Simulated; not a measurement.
# Direct or indirect: GaSe (P6_3/mmc)

```
Se Ga
1.0
     3.74200    0.00000    0.00000
    -1.87100    3.24067    0.00000
     0.00000    0.00000   15.91900
Se Ga
4 4
Cartesian
  1.8710 1.0802 6.3676
  0.0000 2.1604 14.3271
  1.8710 1.0802 1.5919
  0.0000 2.1604 9.5514
  1.8710 1.0802 13.1013
  0.0000 2.1604 5.1418
  1.8710 1.0802 10.7772
  0.0000 2.1604 2.8177
```

Method: PBE, independent particles, without spin-orbit coupling, line width 0.1 eV (Gaussian). The band structure gives a fundamental gap of 1.21 eV. The spectrum of vertical transitions near the edge:

| E (eV) | Im ε, E ∥ xy | Im ε, E ∥ z |
| --- | --- | --- |
| 0.72 | 0.00 | 0.00 |
| 0.84 | 0.00 | 0.00 |
| 0.96 | 0.00 | 0.00 |
| 1.08 | 0.00 | 0.01 |
| 1.20 | 0.00 | 0.20 |
| 1.32 | 0.00 | 0.65 |
| 1.44 | 0.01 | 0.91 |
| 1.56 | 0.02 | 1.04 |
| 1.68 | 0.03 | 1.12 |
| 1.80 | 0.05 | 1.18 |
| 1.92 | 0.06 | 1.22 |
| 2.04 | 0.12 | 1.27 |
| 2.16 | 0.38 | 1.32 |
| 2.28 | 0.69 | 1.38 |
| 2.40 | 0.91 | 1.44 |
| 2.52 | 1.08 | 1.52 |
| 2.64 | 1.27 | 1.63 |
| 2.76 | 1.69 | 1.85 |
| 2.88 | 2.61 | 2.59 |
| 3.00 | 3.76 | 4.18 |
| 3.12 | 4.58 | 6.25 |
| 3.24 | 5.16 | 8.99 |
| 3.36 | 5.74 | 11.25 |

Is the gap direct or indirect, and about where do vertical transitions set in?

Direct: the band path has its least direct gap at the fundamental one, 1.21 eV, and the curves rise from there. Lines are broadened by 0.1 eV, which spreads the edge. Along the first axis the transitions at the gap are weak, so the curve there climbs slowly.

Run times and hardware (PBE, GaSe, 8 atoms, k-mesh 7×7×2, cutoff 420 eV), all on 4 threads of Intel Xeon Platinum 8252C at 3.80GHz (Skylake/Cascade Lake), shared host:

| run | dense mesh | wall time |
| --- | --- | --- |
| SCF and bands | – | 8.2 s |
| SCF and optical response | 9×9×2 | 97 s |

[Logs are printed without paths, hosts, clocks, repeated set-up lines and the standing remarks that a program may print on its own settings, such as how far it seeks lower states.]
